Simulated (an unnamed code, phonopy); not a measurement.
## CeO2: free energy at 0 K against volume, fitted and tested on a withheld row

System: CeO2, 1 Ce and 2 O in the cell, space group Fm-3m. From the study “How CeO2 (Fm-3m) expands on warming”.

Method: DFT PBEsol, scalar-relativistic, plane waves, PAW (unnamed code). The q-mesh is coarse, and the expansion can converge slowly with it.

Computed values, one withheld:

```tsv
volume (Å³/atom)	free energy at 0 K (meV/atom)
13.109	3.42
13.307	3.61
13.535	7.91
13.752	?
13.974	27.15
```

**Question.** What free energy at 0 K should the row at volume = 13.752 Å³/atom hold? Fit a suitable law to the other rows.

**Law.** Energy against volume follows the Birch–Murnaghan form, which is a polynomial in the Eulerian strain: second order (which fixes B′ at 4), a parabola in t = (V/13.535)^(−2/3) − 1. In symbols, E = c0 + c1 t + c2 t², with free energy at 0 K in meV/atom.

**Fit.** Least squares on 4 rows gives c0 = 7.9054, c1 = -565.256 and c2 = 16566.4.

```tsv
volume (Å³/atom)	t	computed	fit	computed − fit
13.109	0.021549	3.42	3.417	0.003
13.307	0.01139	3.61	3.616	-0.006
13.535	0	7.91	7.905	0.005
13.974	-0.021055	27.15	27.151	-0.001
```

The slope vanishes at t = 0.01706, so the minimum lies at V = 13.535 × (1 + t)^(−3/2) = 13.2 Å³/atom. There B = V d²E/dV² = (4/9)(1 + t)² (d²E/dt²) / V = 185 GPa.

**Prediction.** At volume = 13.752 Å³/atom, t = -0.010548, so the law predicts 15.710 meV/atom. The computed value is 15.76 meV/atom, 0.050 above the prediction. The row lies between fitted rows, so this is an interpolation.

Measured cost of this study's runs, whether or not they are used above (unnamed code, PBEsol, CeO2, 3 atoms), all on 4 threads of Arm Neoverse V2, shared host:

| run | k-mesh | cutoff | q-mesh | wall time |
| --- | --- | --- | --- | --- |
| SCF | 6×6×6 | 420 eV | – | 0.48 s |
| cell relaxation | 10×10×10 | 420 eV | – | 2.9 s |
| cell relaxation | 12×12×12 | 420 eV | – | 3.4 s |
| finite-displacement phonons and thermal expansion | 12×12×12 | 487.2 eV | 2×2×2 | 12 min |

[Logs are printed without paths, hosts, clocks, repeated set-up lines and the standing remarks that a program may print on its own settings, such as how far it seeks lower states.]

[Hosts, paths, dates, database ids (printed as entryN), source tags and the programs' standing remarks are cut or masked in the printed files.]

[A step with changed settings may run another functional than the one named; its input shows which.]
